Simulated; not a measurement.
# The substitutional impurity Se_C in SiC (P6_3mc) at charge 0, part 2 of 2

Aim: the structure, spin and electronic states of Se_C in SiC (P6_3mc) with charge 0. The model is a cell of 108 host atoms with 1 C taken out and 1 Se put in.

Plane-wave PAW DFT, r2SCAN; relaxation and single points of a defect supercell.

So far: Set-up; Geometry, r2SCAN.

### Step 2. Geometry, r2SCAN (continued)

Level of this step: plane-wave PAW DFT, r2SCAN; relaxation of all atoms of a defect supercell; PAW set soft_1.

The steps of the relaxation:

```
step  energy less that of the first step (eV)  largest force component (eV/Å)
   1                                   0.0000                         14.2577
   2                                  -8.7609                          5.1430
   3                                 -12.0978                          0.9841
   4                                 -12.2423                          0.4028
   5                                 -12.2854                          0.2384
   6                                 -12.3026                          0.1067
   7                                 -12.3036                          0.0877
   8                                 -12.3071                          0.0582
   9                                 -12.3007                          0.1741
  10                                 -12.3103                          0.0423
  11                                 -12.2967                          0.2271
  12                                 -12.2854                          0.4981
  13                                 -12.3117                          0.0447
  14                                 -12.3117                          0.0439
  15                                 -12.3118                          0.0166
```

Relaxation steps 9, 11, 12, 14 were tried and not accepted.

The atoms that moved most (Å, from the sites as typed, ahead of the random displacement, the mean shift of all atoms taken out):

```
 atom      dx      dy      dz  length
 Si89   0.358  -0.205  -0.145   0.437
 Si51   0.006  -0.001   0.378   0.379
 Si53  -0.286  -0.157  -0.116   0.346
Si101  -0.007   0.322  -0.114   0.342
  C93   0.037   0.017   0.055   0.068
  C45   0.005  -0.038   0.054   0.066
  C56  -0.048  -0.004  -0.045   0.066
 C104  -0.020   0.040  -0.044   0.063
```

The largest force component ends at 0.0166 eV/Å, within the tolerance of 0.02 eV/Å. The energy fell by 12.31 eV, counted from the randomly displaced start.

Neighbours of Se59 at the end:

```
 atom  distance (Å)
 Si53         2.246
Si101         2.246
 Si51         2.257
 Si89         2.303
  C47         3.086
  C95         3.087
  C11         3.110
 C107         3.115
  C92         3.125
  C45         3.128
  C93         3.134
  C71         3.141
  C23         3.142
  C57         3.142
  C56         3.165
 C104         3.165
```

### Step 3. Single point

Defect states can disperse in a cell of this size, so the energy is taken again at a 2×2×2 shifted mesh, on the relaxed structure. This run also reports how far each state near the gap is spread, and the spin density at the nuclei.

The sampling is now a 2×2×2 shifted mesh.

Input file q0_M2.point/input.yaml:

```yaml
crystal:
  checkpoint: "../q0_M2.relax.run"
  host: checkpoint
basis:
  ecutwfc: 500
  xc_grid: 2
hamiltonian:
  xc: r2scan
  pseudopotentials: { kind: paw, paw: { folder: soft_1 } }
kpoints:
  mp_grid: { grid: [2, 2, 2], shift: [0.5, 0.5, 0.5] }
magnetization:
  spin_polarized: true
  initial_magnetization: 2
  spin_locking: { lock_magnetization: hard }
scf:
  occupations: { method: fermi_dirac, width: 0.01 }
  max_iter: 100
output:
  forces: true
  eigenvalues: true
  charged_corrections:
    epsilon: [7.09, 7.09, 7.35]
    static_epsilon: [10.43, 10.43, 10.95]
    defect_position: [0.555556, 0.444444, 0.541528]
  eigenstates: { localisation: true }
  populations: true
  efg: {}
  band_densities: [{ bands: [v1, v1] }, { bands: [c1, c1] }]
  write_density: true
  write_potential: true
  volumetric_format: npy
  elf: true
checkpoint:
  read: "../q0_M2.relax.run"
  write: "../q0_M2.point.run"
  compress: false
  write_wavefunctions: false
  write_every: 100000
```

The run is started by

```
$ dft run input.yaml --threads 4 --pin off --max-ram 15073MiB --backend cpu --events-out ev --progress --plain --runs-dir out
```

Numbers of over 12 decimals in the logs are rounded to 6 here.

Log:

```text
[...]
crystal.checkpoint: the structure is that of <dir>, a `relax` run, at its step 15: its result, under r2scan at a charge of 0 e; 108 atoms read, 0 with a starting moment; crystal.structure_sha256 for this input is
[...]
Crystal: 108 atoms, lattice volume = 1116.095 Å³
Basis set: ecut = 500 eV, 28399 PW (Γ), exchange–correlation on 144×144×240 points (8 copies of the dense FFT grid, shifted against one another)
Bands: 331, of which v1, the nominal top of the filled ones, is band 222 counted from 1 (221 counted from 0)
Symmetry: 1 space group operations
[...]
k-points: 4 of 8 (time reversal used)
[...]
Stability of the state it starts from, as read at its close in the collinear treatment: not read, because the mixer in use, unlike msr1, does not test its closes by its own steps (another_mixer); its run was given moments
Starting moments: Σ|m| = 2 μB on 108 of 108 sites; this step starts from the density that it was given
[...]
SCF iter  12: F=-53352.516916 eV  HF=-53352.516916 eV  |F-HF|=1.27e-9  |Δ(HF+E_count)|=   8.32e-9  Δρ=6.28e-7 (↑5.93e-7 ↓6.28e-7)  dr2=1.23e-8  dr2_τ=4.68e-11  dr2_m=4.22e-10  M=2.000 μB ∫|m|=2.119 μB  ethr=1.60e-11  ⟨swp⟩=8.0  Hψ=13713  notcnv=0
SCF 1 converged in 12 iterations: F = -53352.516916 eV  dr2 = 1.23e-8
[...]
this state was not tested for a lower state beside it, because the mixer in use, unlike msr1, does not test its closes by its own steps (another_mixer; see scf.mixing.algorithm and scf.lower_state_search)
SCF converged after 12 iterations
Magnetization: 2.0000 μB (223.0000 up, 221.0000 down)
Absolute magnetization: 2.1223 μB (∫|ρ↑−ρ↓|, with the PAW one-centre terms)
[...]
Per-site moments (μB) at R_I (Å): [(0.00190294, 0.775187), (0.00318045, 0.770753), (0.00493359, 0.773229), [... 105 left out ...]
Free energy (F): -53352.516916 eV
[...]
Internal energy: -53352.516051 eV  (E = F + TS)
E sigma→0 (E₀):  -53352.516484 eV
Entropy (-TS):   -0.000865 eV (-0.008 meV/atom)
Fermi energy:    12.155532 (↑ 12.373031, ↓ 10.763309) eV
[...]
--- Forces (eV/Å), atoms counted from 1 ---
  atom   1  Si     0.01507934    -0.02235463     0.13471186
  atom   2  Si    -0.01921911     0.00570179    -0.05479758
  [... 8 atoms left out ...]
  atom  11  C     -0.14546685     0.11030337    -0.04263776
  [... 35 atoms left out ...]
  atom  47  C      0.05097661     0.05545549    -0.01583036
  [... 3 atoms left out ...]
  atom  51  Si     0.02729381    -0.02912672    -0.08216548
  [... 1 atom left out ...]
  atom  53  Si     0.15086956     0.02419155    -0.03072936
  [... 5 atoms left out ...]
  atom  59  Se     0.10503064    -0.03826582     0.04613495
  [... 11 atoms left out ...]
  atom  71  C     -0.08222785     0.01635224     0.00962739
  [... 17 atoms left out ...]
  atom  89  Si    -0.07887442     0.00614610    -0.01892415
  [... 5 atoms left out ...]
  atom  95  C     -0.00194530    -0.07884103    -0.06770747
  [... 5 atoms left out ...]
  atom 101  Si     0.06111815    -0.14361051    -0.04771801
  [... 5 atoms left out ...]
  atom 107  C     -0.16708344     0.06647360    -0.04218983
  [... 1 atom left out ...]
  max |Σ_I F_I| component: 3.61e-2 eV/Å
--- PAW observables at the nuclei: V_zz in 10²¹ V/m², potentials from the cell's mean, atoms counted from 1 ---
  [... 20 lines on atoms farther from the defect left out ...]
  atom  11  C  V_zz =    +0.681034   η = 0.5428   by run symmetry: allowed
            electrostatic potential = -418.520198 V   contact ρ = 865.626550 e/Å³   contact ρ_s (e/Å³): all electrons +0.141114, valence +0.133209
  [... 70 lines on atoms farther from the defect left out ...]
  atom  47  C  V_zz =    +0.686015   η = 0.6328   by run symmetry: allowed
[...]
atom  51  Si V_zz =    +7.202260   η = 0.0173   by run symmetry: allowed
[...]
atom  53  Si V_zz =    +7.206470   η = 0.0437   by run symmetry: allowed
[...]
atom  59  Se V_zz =    -3.449820   η = 0.3515   by run symmetry: allowed
[...]
atom  71  C  V_zz =    +0.587570   η = 0.7741   by run symmetry: allowed
[...]
atom  89  Si V_zz =    +6.037889   η = 0.0205   by run symmetry: allowed
[...]
atom  95  C  V_zz =    +0.703198   η = 0.5928   by run symmetry: allowed
[...]
atom 101  Si V_zz =    +7.180445   η = 0.0437   by run symmetry: allowed
[...]
atom 107  C  V_zz =    +0.674336   η = 0.5363   by run symmetry: allowed
[...]
--- Band table (eV; the first three rows and the last of 8) ---
[...]
[... further k-points left out ...]
--- Löwdin populations: 108 sites ---
  site symbol       q [e]    m [muB]
     0     Si      2.9336     0.0089
     1     Si      2.9358     0.0131
  [... 8 atoms left out ...]
    10      C      4.9791     0.0088
  [... 35 atoms left out ...]
    46      C      4.9829     0.0250
  [... 3 atoms left out ...]
    50     Si      3.0436     0.0762
  [... 1 atom left out ...]
    52     Si      3.0391     0.0555
  [... 5 atoms left out ...]
    58     Se     15.8977     0.0395
  [... 11 atoms left out ...]
    70      C      4.9848     0.0228
  [... 17 atoms left out ...]
    88     Si      3.0989     0.1991
  [... 5 atoms left out ...]
    94      C      4.9830     0.0256
  [... 5 atoms left out ...]
   100     Si      3.0396     0.0550
  [... 5 atoms left out ...]
   106      C      4.9791     0.0089
  [... 1 atom left out ...]
  spilling = 0.010590 (of n_electrons = 444.000000)
--- Band densities, each state counted as filled ---
  window                                       electrons  max residual (eV)  cut levels
  bands: [v1, v1]                    1.000000 + 1.000000             3.1e-4           0
  bands: [c1, c1]                    1.000000 + 1.000000             2.2e-4           0
```

It took 11 min on 4 threads of Intel Xeon Platinum 8259CL at 2.50GHz (Skylake/Cascade Lake), shared host; peak memory 9.3 GiB; 40 min of CPU time.

Reading the cycles: dr2 is the Hartree energy of the density residual (eV), the measure of convergence; HF is the Harris–Foulkes estimate of the energy, which meets the free energy F at convergence.

Under r2SCAN at a 2×2×2 shifted mesh the largest force component on this structure is 0.20 eV/Å, so it isn't at rest in these settings.

States next to the filling edge at the first k-point, on the run's own zero (eigenstates.tsv). The participation number counts the atoms that a state is spread over, of 108; bands count from 0.

```
spin  band  energy (eV)  occupation  participation  largest share on  share
down   215        8.857        1.00           70.8               C84   0.03
down   216        8.962        1.00           71.6               C20   0.03
down   217        9.069        1.00           78.4              C103   0.03
down   218        9.105        1.00           71.7               C46   0.03
down   219        9.185        1.00           77.6              C108   0.02
down   220        9.319        1.00           73.0               C36   0.02
down   221       12.090        0.00           55.3              Si51   0.05
down   222       12.399        0.00           90.3              Si89   0.03
down   223       12.664        0.00           75.8              Si64   0.02
down   224       12.745        0.00           87.8              Si40   0.02
down   225       12.902        0.00           91.1              Se59   0.02
  up   217        9.056        1.00           78.6              C103   0.02
  up   218        9.090        1.00           71.7               C46   0.03
  up   219        9.169        1.00           76.8                C7   0.02
  up   220        9.308        1.00           72.2               C36   0.02
  up   221       11.697        1.00           33.9              Si89   0.11
  up   222       12.186        1.00           65.9              Si89   0.04
  up   223       12.552        0.00           78.4              Si88   0.02
  up   224       12.652        0.00           74.1               Si4   0.02
  up   225       12.792        0.00           88.8              Si89   0.02
  up   226       12.999        0.00           56.5              Si51   0.06
  up   227       13.273        0.00           45.8              Si53   0.06
```

Under r2SCAN at the first k-point of a 2×2×2 shifted mesh, the highest filled state is spin up, spread over 66 of 108 atoms, and the lowest empty one, 0.10 eV below it, is spin down, spread over 55 of 108 atoms.

Löwdin populations of the atoms near the centre, and their excess over far atoms of the same element, which can also hold differences between inequivalent host sites (the log counts sites from 0):

```
 atom  distance from the centre (Å)  electrons  excess
 Se59                          0.03     15.898       -
Si101                          2.23      3.040   0.096
 Si53                          2.23      3.039   0.095
 Si51                          2.27      3.044   0.100
 Si89                          2.32      3.099   0.155
  C47                          3.11      4.983   0.002
  C95                          3.11      4.983   0.002
  C11                          3.11      4.979  -0.002
```

The atoms' spheres hold 0.44 of the 2 μB, none over 0.04 μB.

Contact couplings A = (2/3) μ0 ge μB gN μN ρs / (2S h), for each element's most abundant magnetic isotope:

```
atom  isotope  distance from the centre (Å)  contact spin density (e/Å³)  A (MHz)
Se59     77Se                          0.03                         3.55    225.0
Si89     29Si                          2.32                        0.501    -33.0
Si50     29Si                          3.15                        0.500    -32.9
 C95      13C                          3.11                        0.361     30.1
 C47      13C                          3.11                        0.356     29.7
 C23      13C                          3.12                        0.296     24.7
 C71      13C                          3.12                        0.291     24.2
 C81      13C                          4.37                        0.230     19.1
Si14     29Si                          4.45                        0.280    -18.5
Si62     29Si                          4.45                        0.276    -18.2
```

Spin density in the ac plane at fractional y = 0.444, through the centre, with atoms of Si and C and Se within 0.45 Å of it.

Ten even steps from '0' (-0.24 × 1e-2 e/Å³) to '9' (3.74 × 1e-2 e/Å³), each cell a mean:
```
00001111000011111000011111
00000000000000000000000000
00000000000000000000000000
00000000000001110000000000
00011111100123442100011111
00011111100137995200011111
00001111100014652000011221
11110000011111111111000001
11110001111111111110000001
00000000011111011100000000
10013200001111012100111122
11013310111001111011223442
11100000111100000012110000
11100000011001100111100000
00001111000011111000111111
00111100000111112100011011
00111000001111001110000000
00000000000011110000000000
00001110000001210000000110
10000011110000111110000011
11100001111100001111000001
00000000000000000000000000
00000000000000000000000000
00001001000011000000011110
```
Columns run along a (9.2 Å), rows up along c (15.1 Å). Atoms in or near the plane, at fractional coordinates: Si at (0.22, 0.33), Si at (0.22, 0.67), C at (0.22, 0.21), C at (0.22, 0.54), Si at (0.55, 0.33), Si at (0.56, 0.69), C at (0.56, 0.21), Se at (0.56, 0.54), Si at (0.89, 0.33), Si at (0.89, 0.67), C at (0.89, 0.21), C at (0.89, 0.54).

Electrostatic potential energy in the ac plane at fractional y = 0.444, through the centre, with atoms of Si and C and Se within 0.45 Å of it. With pseudopotentials it is smooth inside the atoms' cores, unlike the true potential.

Ten even steps from '_' (-27 eV) to '@' (13 eV), each cell a mean:
```
%%####%%@@@@@@@@%%####%%%%@@@@@@@@%%####%%@@@@@@@@%%
@@@@@@@@@@@@@@@@@@@@@@@@@@@@@@@@@@@@@@@@@@@@@@@@@@@@
%%%%%%@@@@@@@@@@@@%%%%%%@@@@@@@@@@@@%%%%%%@@@@@@@@@@
##**##%%@@@@@@@@%%##**##%%@@@@@@@@%%##**##%%@@@@@@%%
%%####%%@@@@@@@@%%%%##%%%%@@@@@@@@%%####%%@@@@@@@@@@
@@@@@@@@@@@@@@@@@@@@@@@@%%%%####%%@@@@@@@@@@@@@@@@@@
@@@@@@%%**====**%%@@@@%%**::....--##%%@@%%##++==++%%
%%@@%%**..----..++%%@@%%==..==::..##%%@@##::::==..--
%%@@@@##::::::::**@@@@@@##++--==**%%@@@@%%==..::..++
@@@@@@@@##++++##@@@@@@@@##**++++**%%@@@@@@%%**++**%%
@@@@@@%%--____==%%@@@@%%++**@@%%++**%%@@@@**..__..**
##**##%%++..::++%%%%%%%%++++##**==##%%%%%%##--..--##
######%%@@@@@@@@%%%%%%%%%%######%%%%%%%%%%%%@@@@@@%%
@@@@@@@@@@@@@@@@@@@@@@@@@@@@@@@@@@@@@@@@@@@@@@@@@@@@
@@@@@@%%##++++##%%@@@@@@%%**==++##@@@@@@@@##++++**%%
%%%%%%**..----..**%%@@%%==..==::::##%%%%##::::==..==
%%@@@@**::::::::**@@@@%%++..::..--##@@@@%%--..::..==
@@@@@@@@##++++##@@@@@@@@%%##++**%%@@@@@@@@%%**++##%%
@@@@@@%%==____--%%@@%%@@##::____++%%@@@@@@**..__..##
##**##%%++....++%%##**####==..::**%%##**%%**::..--##
%%####%%@@@@@@@@%%####%%%%@@@@@@@@%%####%%@@@@@@@@@@
@@@@@@@@@@@@@@@@@@@@@@@@@@@@@@@@@@@@@@@@@@@@@@@@@@@@
%%%%%%@@@@@@@@@@@@%%%%%%@@@@@@@@@@@@%%%%@@@@@@@@@@@@
##**##%%@@@@@@@@%%##**##%%@@@@@@@@%%****##@@@@@@@@%%
```
Columns run along a (9.2 Å; values clipped at the 3rd and 97th percentile), rows up along c (15.1 Å). Atoms in or near the plane, at fractional coordinates: Si at (0.22, 0.33), Si at (0.22, 0.67), C at (0.22, 0.21), C at (0.22, 0.54), Si at (0.55, 0.33), Si at (0.56, 0.69), C at (0.56, 0.21), Se at (0.56, 0.54), Si at (0.89, 0.33), Si at (0.89, 0.67), C at (0.89, 0.21), C at (0.89, 0.54).

Valence density in the ac plane at fractional y = 0.444, through the centre, with atoms of Si and C and Se within 0.45 Å of it. It is the smooth field of the valence electrons, not physical close to the nuclei.

Ten steps, logarithmic in the rise over the least value, from '_' (0 e/Å³) to '@' (29 e/Å³), each cell a mean:
```
......____________......__________........__________
......____________......____________....____________
..::::..________..::::::..________..::::..________..
::::::..________..::::::..______....::::::..______..
........__________......__________........__________
__....____________........________......____________
....................................................
......::..____..............____..............__....
..____............______....::......____............
______..::----::..______..::----::..______..::--::..
......::--====--::..__..--**@@@@==::..__..::--==--::
......::--------::......::++%%##--::......::------::
..................____..............____............
......______________________________________________
....................................................
::::::::..____..::..........__....::....::....__..::
..__................__..............____............
______..::----::..______..::--::....______..::--::..
..__..::--====--::..__..::--==----........----==--::
......::--------::......::------::::....::::------::
....................................................
......____________......____________....____________
..::::..________..::::::..________..::::..________..
::::::..________..::::::..______....::::::..______..
```
Columns run along a (9.2 Å), rows up along c (15.1 Å). Atoms in or near the plane, at fractional coordinates: Si at (0.22, 0.33), Si at (0.22, 0.67), C at (0.22, 0.21), C at (0.22, 0.54), Si at (0.55, 0.33), Si at (0.56, 0.69), C at (0.56, 0.21), Se at (0.56, 0.54), Si at (0.89, 0.33), Si at (0.89, 0.67), C at (0.89, 0.21), C at (0.89, 0.54).

From the caveats of place-levels on the r2SCAN run of this state at a 2×2×2 shifted mesh, each cut to its opening words:

- charge 0 (2 μB): its alignment with the host at atomic sites is doubtful: the mean over the far sites moves by -0.1122 eV from their farther parts to their nearer, more than [...]
- charge 0 (2 μB): its moments are held at its close (magnetization.spin_locking), by a field of 0.201 eV a Bohr magneton, and its energy and levels are of the state that this [...]
- charge 0 (2 μB): flagged: stability check not made

### Step 4. What came out

```
charge                                                                 : 0
total moment                                                           : 2.00 μB, locked in the input
energy over the lowest state of this charge, uncorrected               : 0.30 eV
energy gained in the first finished relaxation of this state as set up : 12.31 eV, from the randomly displaced start
largest displacement from the ideal sites                              : 0.44 Å
neighbours of Se59                                                     : Si 2.25, Si 2.25, Si 2.26, Si 2.30, C 3.09, C 3.09, C 3.11, C 3.11, C 3.13, C 3.13, C 3.13, C 3.14, C 3.14, C 3.14 Å
move of Se59 off its site                                              : 0.03 Å
highest filled state at the first k-point                              : spin up, spread over 66 of 108 atoms
lowest empty state at the first k-point                                : 0.10 eV below it, spin down, spread over 55 of 108 atoms
```

What this shows: At charge 0 the cell relaxes by 12.31 eV from its start (a figure that depends in part on that start) in its first finished relaxation; after the last one (r2SCAN) atoms stand up to 0.44 Å from the ideal sites; at the first k-point the highest filled state is spread over 66 of 108 atoms and the lowest empty one lies 0.10 eV below it. place-levels (r2SCAN) holds charge 0 at 0 μB (lowest) and 2 μB (0.30 eV over the lowest), and puts (+1/0) at 2.22 eV and (0/−1) at 2.40 eV (with band filling) above the valence top, with a gap of 2.37 eV. Another run of this charge, with another spin or start, lies 0.30 eV lower under r2SCAN at a 2×2×2 shifted mesh, so this is not the ground state. The energy fell by 12.312 eV from the randomly displaced start; against the sites as typed, Si89 ends farthest off, by 0.44 Å, once the mean shift is taken out. Under r2SCAN the spin or a carrier reads as spread out; as far as it is, those hyperfine couplings shrink as the cell grows and aren't those of a centre alone. Limits: r2SCAN makes the gap too small and tends to spread out bound carriers; force components of up to 0.20 eV/Å remain in a run at the final settings.

[Logs are printed without paths, hosts, clocks, repeated set-up lines and the standing remarks that a program may print on its own settings, such as how far it seeks lower states.]

[Hosts, paths, dates, database ids (printed as entryN), source tags and the programs' standing remarks are cut or masked in the printed files.]

[A defect's name tells the site on which it was built; relaxed atoms can leave that site.]

[For some hosts the program warned that the k-mesh of the response run may be too coarse for force constants and the static dielectric constant; such warnings are not shown here.]
